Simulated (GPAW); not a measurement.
The K K edge of atom 2 in KBiO3 (Pm-3m), with 12 O at 3.03 Å (cuboctahedral, site symmetry m-3m), was computed in 2 ways: excited-electron core hole (neutral cell) and no core hole. Program and functional: GPAW, LDA, without spin-orbit coupling, Gaussian full width 0.9 eV up to 4 eV, rising linearly to 3.5 eV at 25 eV; cells of 5 and 20 atoms (the run without a hole in the smaller).

Each run is counted from its own lowest empty level or Fermi level and scaled to a mean of 1 over its first 20 eV.

| E (eV) | run 1 | run 2 |
| --- | --- | --- |
| -2.0 | 0.00 | 0.00 |
| -1.5 | 0.00 | 0.00 |
| -1.0 | 0.00 | 0.00 |
| -0.5 | 0.00 | 0.00 |
| 0.0 | 0.00 | 0.00 |
| 0.5 | 0.00 | 0.00 |
| 1.0 | 0.00 | 0.00 |
| 1.5 | 0.00 | 0.00 |
| 2.0 | 0.00 | 0.00 |
| 2.5 | 0.00 | 0.00 |
| 3.0 | 0.00 | 0.00 |
| 3.5 | 0.00 | 0.00 |
| 4.0 | 0.00 | 0.00 |
| 4.5 | 0.01 | 0.00 |
| 5.0 | 0.05 | 0.01 |
| 5.5 | 0.19 | 0.04 |
| 6.0 | 0.51 | 0.12 |
| 6.5 | 0.96 | 0.24 |
| 7.0 | 1.43 | 0.36 |
| 7.5 | 1.84 | 0.49 |
| 8.0 | 2.05 | 0.63 |
| 8.5 | 2.09 | 0.74 |
| 9.0 | 2.38 | 0.80 |
| 9.5 | 3.02 | 0.85 |
| 10.0 | 3.75 | 0.95 |
| 10.5 | 3.96 | 1.26 |
| 11.0 | 3.35 | 1.85 |
| 11.5 | 2.41 | 2.65 |
| 12.0 | 1.71 | 3.47 |
| 12.5 | 1.24 | 4.07 |
| 13.0 | 0.83 | 4.20 |
| 13.5 | 0.51 | 3.69 |
| 14.0 | 0.36 | 2.71 |
| 14.5 | 0.35 | 1.70 |
| 15.0 | 0.43 | 1.03 |
| 15.5 | 0.54 | 0.73 |
| 16.0 | 0.64 | 0.69 |
| 16.5 | 0.69 | 0.77 |
| 17.0 | 0.70 | 0.87 |
| 17.5 | 0.68 | 0.93 |
| 18.0 | 0.67 | 0.95 |
| 18.5 | 0.68 | 0.93 |
| 19.0 | 0.71 | 0.89 |
| 19.5 | 0.74 | 0.85 |
| 20.0 | 0.77 | 0.82 |
| 20.5 | 0.80 | 0.79 |
| 21.0 | 0.85 | 0.76 |
| 21.5 | 0.92 | 0.74 |
| 22.0 | 1.04 | 0.74 |
| 22.5 | 1.19 | 0.79 |
| 23.0 | 1.35 | 0.89 |
| 23.5 | 1.50 | 1.03 |
| 24.0 | 1.58 | 1.20 |
| 24.5 | 1.59 | 1.35 |
| 25.0 | 1.53 | 1.45 |
| 25.5 | 1.44 | 1.50 |
| 26.0 | 1.35 | 1.48 |
| 26.5 | 1.31 | 1.44 |
| 27.0 | 1.30 | 1.40 |
| 27.5 | 1.33 | 1.38 |
| 28.0 | 1.37 | 1.38 |
| 28.5 | 1.40 | 1.41 |
| 29.0 | 1.41 | 1.44 |
| 29.5 | 1.40 | 1.47 |
| 30.0 | 1.39 | 1.48 |
| 30.5 | 1.36 | 1.47 |
| 31.0 | 1.35 | 1.45 |
| 31.5 | 1.35 | 1.43 |
| 32.0 | 1.35 | 1.42 |

Question: Which run is which?

Run 1: excited-electron core hole (neutral cell) (area from −2 to 6 eV 0.2, main maxima 10.4 eV (3.99) and 24.3 eV (1.60)). Run 2: no core hole (area from −2 to 6 eV 0.1, main maxima 12.9 eV (4.22), 17.9 eV (0.95) and 25.6 eV (1.50)). With each curve scaled to its own mean, the area from −2 to 6 eV with the hole is 0.2 against 0.1, and the centre of weight from −1 to 20 eV moves by -2.0 eV: the hole pulls the absorber's empty states down.

Run times and hardware (GPAW, LDA, KBiO3, cutoff 500 eV), all on 4 MPI ranks of Arm Neoverse V2, shared host:

| run | atoms | k-mesh | spectrum's k-mesh | empty bands | core hole | wall time |
| --- | --- | --- | --- | --- | --- | --- |
| SCF | 5 | 6×6×6 | – | – | – | 7.9 s |
| core-level spectrum | 5 | 8×8×8 | 7×7×7 | 50 | – | 23 s |
| core-level spectrum | 20 | 4×4×4 | 5×5×5 | 189 | XCH | 5.1 min |

[Hosts, paths, dates, database ids (printed as entryN), source tags and the programs' standing remarks are cut or masked in the printed files.]

[Lists of maxima count a maximum above −3 eV only where it reaches 4 % of the highest in the window and stands out from its surroundings by 2 % of it (1.5 % where it reaches 55 %); shoulders and weaker maxima are passed over, and of the rest the first, up to two pre-edge ones and the few strongest are named.]
